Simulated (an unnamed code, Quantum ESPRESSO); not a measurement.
# 1T-CdI2, 1 layer: response to a perpendicular field, part 4 of 6

Aim: how 1T-CdI2, 1 layer screens a field along its normal, and what the field does to its bands.

Quantum ESPRESSO 7.5; plane-wave DFT, vdW-DF-cx, GBRV ultrasoft pseudopotentials made under PBE; geometry and cross-check by the unnamed code with PAW datasets.

So far. Step 6 (Self-consistent run: field 0.1 V/Å): The dipole goes from -0.0000 to 0.0487 e Å, 0.4868 e Å per V/Å. Step 7 (Electrostatic potential): The slope in the vacuum is 0.100 eV/Å for an applied 0.10 V/Å, as it should be.

### Step 8. Ground state: field 0.2 V/Å

f2.in reads:

```
&control
  prefix = 'f2'
  outdir = './out'
  pseudo_dir = './pseudo'
  calculation = 'scf'
  tprnfor = .true.
  tefield = .true.
  dipfield = .true.
/
&system
  ibrav = 0
  nat = 3
  ntyp = 2
  ecutwfc = 40
  ecutrho = 200
  input_dft = 'vdw-df-cx'
  occupations = 'smearing'
  smearing = 'fd'
  degauss = 0.004
  edir = 3
  emaxpos = 0.97
  eopreg = 0.04
  eamp = 0.00388938
/
&electrons
  conv_thr = 1e-09
  mixing_beta = 0.4
  electron_maxstep = 120
  mixing_mode = 'plain'
  startingpot = 'file'
/
ATOMIC_SPECIES
  I   126.9045  i_pbe_v1.uspp.F.UPF
  Cd  112.4140  cd_pbe_v1.uspp.F.UPF
CELL_PARAMETERS angstrom
  4.33318549760080 0.00000000000000 0.00000000000000
  -2.16659274880040 3.75264872023261 -0.00000000000000
  0.00000000000000 -0.00000000000000 19.42293265830000
ATOMIC_POSITIONS crystal
  I   0.666666666667 0.333333333333 0.411595321629
  Cd  0.000000000000 -0.000000000000 0.500000256538
  I   0.333333333333 0.666666666667 0.588404421833
K_POINTS automatic
  6 6 1 0 0 0
```

Launch:

```
cp -r out/f0.save out/f2.save
OMP_NUM_THREADS=1 mpirun -n 4 pw.x -nk 2 -in f2.in > f2.out
```

The log of the run:

```text
[banner, memory and clock lines left out]
Program PWSCF v.7.5 starts
[...]
number of electrons       =        26.00
     number of Kohn-Sham states=           17
     kinetic-energy cutoff     =      40.0000  Ry
     charge density cutoff     =     200.0000  Ry
[...]
number of k points=    20  Fermi-Dirac smearing, width (Ry)=  0.0040
[...]
Dense  grid:   101877 G-vectors     FFT dimensions: (  40,  40, 180)
[...]
The initial density is read from file :
[...]
negative rho (up, down):  2.105E-02 0.000E+00
[...]
Starting wfcs are   17 randomized atomic wfcs
[...]
negative rho (up, down):  2.105E-02 0.000E+00
[...]
estimated scf accuracy    <       0.01942405 Ry
[...]
negative rho (up, down):  2.104E-02 0.000E+00
[...]
estimated scf accuracy    <       0.03827905 Ry
[...]
negative rho (up, down):  2.104E-02 0.000E+00
[...]
estimated scf accuracy    <       0.00002457 Ry
[...]
negative rho (up, down):  2.104E-02 0.000E+00
[...]
estimated scf accuracy    <       0.00000440 Ry
[...]
negative rho (up, down):  2.105E-02 0.000E+00
[...]
estimated scf accuracy    <       0.00000034 Ry
[...]
negative rho (up, down):  2.105E-02 0.000E+00
[...]
estimated scf accuracy    <       0.00000004 Ry
[...]
negative rho (up, down):  2.105E-02 0.000E+00
[...]
estimated scf accuracy    <          3.9E-09 Ry
[...]
negative rho (up, down):  2.105E-02 0.000E+00
[...]
Computed dipole along edir(3) :
        Dipole                0.1840 Ry au,          0.4676 Debye
        Dipole field          0.0011 Ry au,
        E field amplitude [Ha a.u.]:  3.8894E-03
        Potential amp.        0.1976 Ry
        Total length         35.2359 bohr
[...]
the Fermi energy is    -1.7235 ev
!    total energy              =    -245.37569923 Ry
     estimated scf accuracy    <          4.9E-10 Ry
     smearing contrib. (-TS)   =      -0.00000000 Ry
     internal energy E=F+TS    =    -245.37569923 Ry
[...]
one-electron contribution =    -544.91613648 Ry
     hartree contribution      =     282.46579049 Ry
     xc contribution           =    -135.36080777 Ry
     ewald contribution        =     152.43668610 Ry
     electric field correction =      -0.00123157 Ry
     convergence has been achieved in   8 iterations
     negative rho (up, down):  2.105E-02 0.000E+00
[...]
Total force =     0.009184     Total SCF correction =     0.000085
[...]
```

Read from the output:

* free energy: -3338.5065 eV
* Fermi energy: -1.724 eV
* dipole along the normal: 0.09735 e·Å
* valence top, on the run's zero: -2.980 eV
* conduction bottom, on the run's zero: -0.5383 eV
* gap by band count: 2.442 eV

The dipole goes from -0.0000 to 0.0974 e Å, 0.4868 e Å per V/Å.

### Step 9. Potential by pp.x

f2.pot.in reads:

```
&inputpp
  prefix = 'f2'
  outdir = './out'
  filplot = 'f2.pot.dat'
  plot_num = 11
/
```

Launch:

```
OMP_NUM_THREADS=1 mpirun -n 4 pp.x -in f2.pot.in > f2.pot.out
```

Read from the output:

* slope of the potential above: 0.2001 eV/Å
* upper vacuum line continued to the top atoms, over the valence top: 6.326 eV
* slope of the potential below: 0.1999 eV/Å
* lower vacuum line continued to the bottom atoms, over the valence top: 6.723 eV

The slope in the vacuum is 0.200 eV/Å for an applied 0.20 V/Å, as it should be.

### Step 10. Bands along a path: field 0.2 V/Å

f2.bands.in reads:

```
&control
  prefix = 'f2.bands'
  outdir = './out'
  pseudo_dir = './pseudo'
  calculation = 'bands'
  tefield = .true.
  dipfield = .true.
/
&system
  ibrav = 0
  nat = 3
  ntyp = 2
  ecutwfc = 40
  ecutrho = 200
  input_dft = 'vdw-df-cx'
  occupations = 'smearing'
  smearing = 'fd'
  degauss = 0.004
  edir = 3
  emaxpos = 0.97
  eopreg = 0.04
  eamp = 0.00388938
  nbnd = 19
/
&electrons
  conv_thr = 1e-07
  mixing_beta = 0.4
  electron_maxstep = 120
  mixing_mode = 'local-TF'
/
ATOMIC_SPECIES
  I   126.9045  i_pbe_v1.uspp.F.UPF
  Cd  112.4140  cd_pbe_v1.uspp.F.UPF
CELL_PARAMETERS angstrom
  4.33318549760080 0.00000000000000 0.00000000000000
  -2.16659274880040 3.75264872023261 -0.00000000000000
  0.00000000000000 -0.00000000000000 19.42293265830000
ATOMIC_POSITIONS crystal
  I   0.666666666667 0.333333333333 0.411595321629
  Cd  0.000000000000 -0.000000000000 0.500000256538
  I   0.333333333333 0.666666666667 0.588404421833
K_POINTS crystal_b
4
  0.0000000000 0.0000000000 0.0000000000 14
  0.5000000000 0.0000000000 0.0000000000 14
  0.3333333333 0.3333333333 0.0000000000 14
  0.0000000000 0.0000000000 0.0000000000 1
```

Launch:

```
cp -r out/f2.save out/f2.bands.save
cp out/f2.xml out/f2.bands.xml
OMP_NUM_THREADS=1 mpirun -n 4 pw.x -nk 4 -in f2.bands.in > f2.bands.out
```

The log of the run:

```text
[banner, memory and clock lines left out]
Program PWSCF v.7.5 starts
[citation notice left out]

[...]
bravais-lattice index     =            0
     lattice parameter (alat)  =       8.1885  a.u.
     unit-cell volume          =    2131.3590 (a.u.)^3
     number of atoms/cell      =            3
     number of atomic types    =            2
     number of electrons       =        26.00
     number of Kohn-Sham states=           19
     kinetic-energy cutoff     =      40.0000  Ry
     charge density cutoff     =     200.0000  Ry
     Exchange-correlation= VDW-DF-CX
                           (   1   4  27   0   1   0   0)

[...]
PseudoPot. # 1 for I  read from file:
     ./pseudo/i_pbe_v1.uspp.F.UPF
     Pseudo is Ultrasoft + core correction, Zval =  7.0
     Generated by new atomic code, or converted to UPF format
     Using radial grid of  893 points,  6 beta functions with:
                l(1) =   0
                l(2) =   0
                l(3) =   1
                l(4) =   1
                l(5) =   2
                l(6) =   2
     Q(r) pseudized with  8 coefficients,  rinner =    1.500   1.500   1.500
                                                       1.500   1.500

     PseudoPot. # 2 for Cd read from file:
     ./pseudo/cd_pbe_v1.uspp.F.UPF
     Pseudo is Ultrasoft + core correction, Zval = 12.0
     Generated by new atomic code, or converted to UPF format
     Using radial grid of  889 points,  6 beta functions with:
                l(1) =   0
                l(2) =   0
                l(3) =   1
                l(4) =   1
                l(5) =   2
                l(6) =   2
     Q(r) pseudized with  6 coefficients,  rinner =    1.000   1.000   1.000
                                                       1.000   1.000

     atomic species   valence    mass     pseudopotential
     I                 7.00   126.90450     I ( 1.00)
     Cd               12.00   112.41400     Cd( 1.00)

     No symmetry found

[...]
number of k points=    43  Fermi-Dirac smearing, width (Ry)=  0.0040
[...]
Dense  grid:   101877 G-vectors     FFT dimensions: (  40,  40, 180)

     Smooth grid:    72951 G-vectors     FFT dimensions: (  36,  36, 150)

     Check: negative core charge=   -0.000002

     The potential is recalculated from file :
     ./out/f2.bands.save/charge-density

     negative rho (up, down):  2.105E-02 0.000E+00

     %%%%%%%%%%%%%%%%%%%%%%%%%%%%%%%%%%%%%%%%%%%%%%%%%%%%%%%%%%%%%%%%%%%%%%%%
     %                                                                      %
     % You are using vdW-DF, which was implemented by the Thonhauser group. %
     % possible and the two reviews that describe the various versions:     %
     %                                                                      %
     %                                                                      %
     % If you are calculating stress with vdW-DF, please also cite:         %
     %                                                                      %
     %                                                                      %
     %%%%%%%%%%%%%%%%%%%%%%%%%%%%%%%%%%%%%%%%%%%%%%%%%%%%%%%%%%%%%%%%%%%%%%%%

     %%%%%%%%%%%%%%%%%%%%%%%%%%%%%%%%%%%%%%%%%%%%%%%%%%%%%%%%%%%%%%%%%%%%%%%%
     %                                                                      %
     %  vdW-DF NEWS:                                                        %
     %                                                                      %
     %  * vdW-DF3 is now available. DOI: 10.1021/acs.jctc.0c00471           %
     %    use with input_dft = 'vdW-DF3-opt1' or 'vdW-DF3-opt2'             %
     %                                                                      %
     %  * Unscreened and range-separated hybrid vdW-DF-cx functionals       %
     %    DOI: 10.1063/1.4986522 and 10.1088/1361-648X/ac2ad2               %
     %    use with input_dft = 'vdW-DF-cx0'    and 'vdW-DF-ahcx'            %
     %  * Unscreened and range-separated hybrid vdW-DF2-b86r functionals    %
     %    DOI: 10.1063/1.4986522 and DOI: 10.1103/PhysRevX.12.041003        %
     %    use with input_dft = 'vdW-DF2-br0' and 'vdW-DF2-ahbr'             %
     %                                                                      %
     %%%%%%%%%%%%%%%%%%%%%%%%%%%%%%%%%%%%%%%%%%%%%%%%%%%%%%%%%%%%%%%%%%%%%%%%

     Adding external electric field

     Computed dipole along edir(3) :
        Dipole                0.1840 Ry au,          0.4676 Debye
        Dipole field          0.0011 Ry au,

        E field amplitude [Ha a.u.]:  3.8894E-03
        Potential amp.        0.1976 Ry
        Total length         35.2359 bohr

     Starting wfcs are   17 randomized atomic wfcs +    2 random wfcs

     Band Structure Calculation
     Davidson diagonalization with overlap

     ethr =  3.85E-10,  avg # of iterations = 64.7

     End of band structure calculation

          k = 0.0000 0.0000 0.0000 (  9127 PWs)   bands (ev):

   -14.7470 -14.2792 -10.3781 -10.3781 -10.2685 -10.2048 -10.2048  -6.0607
    -3.6643  -3.2541  -3.2541  -2.9801  -2.9801  -0.2784   1.3706   1.5754
     2.5112   2.9536   3.2748

          k = 0.0357 0.0206 0.0000 (  9121 PWs)   bands (ev):

   -14.7417 -14.2779 -10.3772 -10.3755 -10.2674 -10.2051 -10.2047  -6.0598
    -3.6603  -3.3107  -3.2736  -3.0137  -2.9769  -0.2387   1.3858   1.6254
     2.5218   2.9121   3.2930

[...]
```

This step gave:

| Property | Result |
| --- | --- |
| valence top, on the run's zero | -2.970 eV |
| conduction bottom, on the run's zero | -0.5384 eV |
| gap by band count | 2.431 eV |

Band numbers count within the set of bands kept for display. The electronic bands at the labelled points (eV, zero at the highest filled level of the SCF mesh; v1 is the highest filled band, c1 the lowest empty one):

```tsv
point	v4	v3	v2	v1	c1	c2	c3	c4
Γ	-0.27	-0.27	0.00	0.00	2.70	4.35	4.56	5.49
halfway	-1.04	-0.83	-0.48	-0.05	3.11	4.86	5.30	6.01
M	-1.33	-1.24	-0.36	-0.16	2.44	5.18	6.30	6.49
halfway	-1.72	-1.41	-0.47	-0.34	2.83	5.85	6.33	6.65
K	-2.11	-1.80	-0.49	-0.45	3.05	6.18	6.21	7.46
halfway	-1.53	-0.77	-0.48	-0.27	3.22	5.12	5.81	5.88
Γ	-0.27	-0.27	0.00	0.00	2.70	4.35	4.56	5.49
```

Upper empty bands that drop with the field can be states of the vacuum, held by the sawtooth; they depend on the cell's width.

Along this path the valence top lies between Γ and M and the conduction bottom at M.

### Step 11. SCF with pw.x: field -0.2 V/Å

f3.in is the input of step 8 with these lines changed:

```diff
@@ -1,3 +1,3 @@
 &control
-  prefix = 'f2'
+  prefix = 'f3'
   outdir = './out'
@@ -22,3 +22,3 @@
   eopreg = 0.04
-  eamp = 0.00388938
+  eamp = -0.00388938
 /
```

Launch:

```
cp -r out/f0.save out/f3.save
OMP_NUM_THREADS=1 mpirun -n 4 pw.x -nk 2 -in f3.in > f3.out
```

The log of the run:

```text
[banner, memory and clock lines left out]
Program PWSCF v.7.5 starts
[...]
number of electrons       =        26.00
     number of Kohn-Sham states=           17
     kinetic-energy cutoff     =      40.0000  Ry
     charge density cutoff     =     200.0000  Ry
[...]
number of k points=    20  Fermi-Dirac smearing, width (Ry)=  0.0040
[...]
Dense  grid:   101877 G-vectors     FFT dimensions: (  40,  40, 180)
[...]
The initial density is read from file :
[...]
negative rho (up, down):  2.105E-02 0.000E+00
[...]
Starting wfcs are   17 randomized atomic wfcs
[...]
negative rho (up, down):  2.105E-02 0.000E+00
[...]
estimated scf accuracy    <       0.01941752 Ry
[...]
negative rho (up, down):  2.104E-02 0.000E+00
[...]
estimated scf accuracy    <       0.03831298 Ry
[...]
negative rho (up, down):  2.104E-02 0.000E+00
[...]
estimated scf accuracy    <       0.00002404 Ry
[...]
negative rho (up, down):  2.104E-02 0.000E+00
[...]
estimated scf accuracy    <       0.00000412 Ry
[...]
negative rho (up, down):  2.105E-02 0.000E+00
[...]
estimated scf accuracy    <       0.00000031 Ry
[...]
negative rho (up, down):  2.105E-02 0.000E+00
[...]
estimated scf accuracy    <       0.00000004 Ry
[...]
negative rho (up, down):  2.105E-02 0.000E+00
[...]
estimated scf accuracy    <          4.0E-09 Ry
[...]
negative rho (up, down):  2.105E-02 0.000E+00
[...]
Computed dipole along edir(3) :
        Dipole               -0.1840 Ry au,         -0.4676 Debye
        Dipole field         -0.0011 Ry au,
        E field amplitude [Ha a.u.]: -3.8894E-03
        Potential amp.       -0.1977 Ry
        Total length         35.2359 bohr
[...]
the Fermi energy is    -1.7754 ev
!    total energy              =    -245.37569915 Ry
     estimated scf accuracy    <          4.7E-10 Ry
     smearing contrib. (-TS)   =      -0.00000000 Ry
     internal energy E=F+TS    =    -245.37569915 Ry
[...]
one-electron contribution =    -544.91617836 Ry
     hartree contribution      =     282.46583395 Ry
     xc contribution           =    -135.36080932 Ry
     ewald contribution        =     152.43668610 Ry
     electric field correction =      -0.00123151 Ry
     convergence has been achieved in   8 iterations
     negative rho (up, down):  2.105E-02 0.000E+00
[...]
Total force =     0.009186     Total SCF correction =     0.000089
[...]
```

Read from the output:

| Property | Result |
| --- | --- |
| Fermi energy | -1.775 eV |
| dipole along the normal | -0.09735 e·Å |
| valence top, on the run's zero | -3.036 eV |
| conduction bottom, on the run's zero | -0.5944 eV |
| gap by band count | 2.442 eV |

The dipole goes from -0.0000 to -0.0974 e Å, 0.4868 e Å per V/Å.

### Step 12. Potential by pp.x

f3.pot.in reads:

```
&inputpp
  prefix = 'f3'
  outdir = './out'
  filplot = 'f3.pot.dat'
  plot_num = 11
/
```

Launch:

```
OMP_NUM_THREADS=1 mpirun -n 4 pp.x -in f3.pot.in > f3.pot.out
```

This step gave:

```
slope of the potential above                                          : -0.1999 eV/Å
upper vacuum line continued to the top atoms, over the valence top    : 6.723 eV
slope of the potential below                                          : -0.2000 eV/Å
lower vacuum line continued to the bottom atoms, over the valence top : 6.326 eV
```

The slope in the vacuum is -0.200 eV/Å for an applied -0.20 V/Å, as it should be.

Each curve counts from the valence top of its own run.

The runs together. Potential energy against z:

```tsv
z (Å)	potential at 0 V/Å (eV)	potential at 0.1 V/Å (eV)	potential at 0.2 V/Å (eV)	potential at -0.2 V/Å (eV)
0	6.53	6.18	5.82	7.23
1	6.53	5.93	5.32	7.73
2	6.53	6.03	5.52	7.53
3	6.53	6.13	5.72	7.33
4	6.53	6.23	5.92	7.13
5	6.52	6.32	6.11	6.92
6	6.37	6.27	6.16	6.59
7	3.83	3.79	3.75	3.91
8	-9.17	-9.19	-9.22	-9.14
9	-0.946	-0.959	-0.975	-0.926
10	-2.73	-2.72	-2.72	-2.74
11	-5.91	-5.89	-5.88	-5.95
12	-2.38	-2.35	-2.33	-2.44
13	6.02	6.09	6.16	5.87
14	6.50	6.66	6.81	6.17
15	6.52	6.78	7.04	6.01
16	6.53	6.88	7.24	5.81
17	6.53	6.98	7.44	5.61
18	6.53	7.08	7.64	5.41
19	6.53	6.90	7.26	5.78
```

(Part 4 of 6 ends here.)

[Logs are printed without paths, hosts, clocks, repeated set-up lines and the standing remarks that a program may print on its own settings, such as how far it seeks lower states.]

[Hosts, paths, dates, database ids (printed as entryN), source tags and the programs' standing remarks are cut or masked in the printed files.]

[Maps of the electrostatic potential energy from the unnamed code leave out the sawtooth potential of an applied field or a dipole correction, so their vacuum need not be flat; planar profiles and work functions include it.]
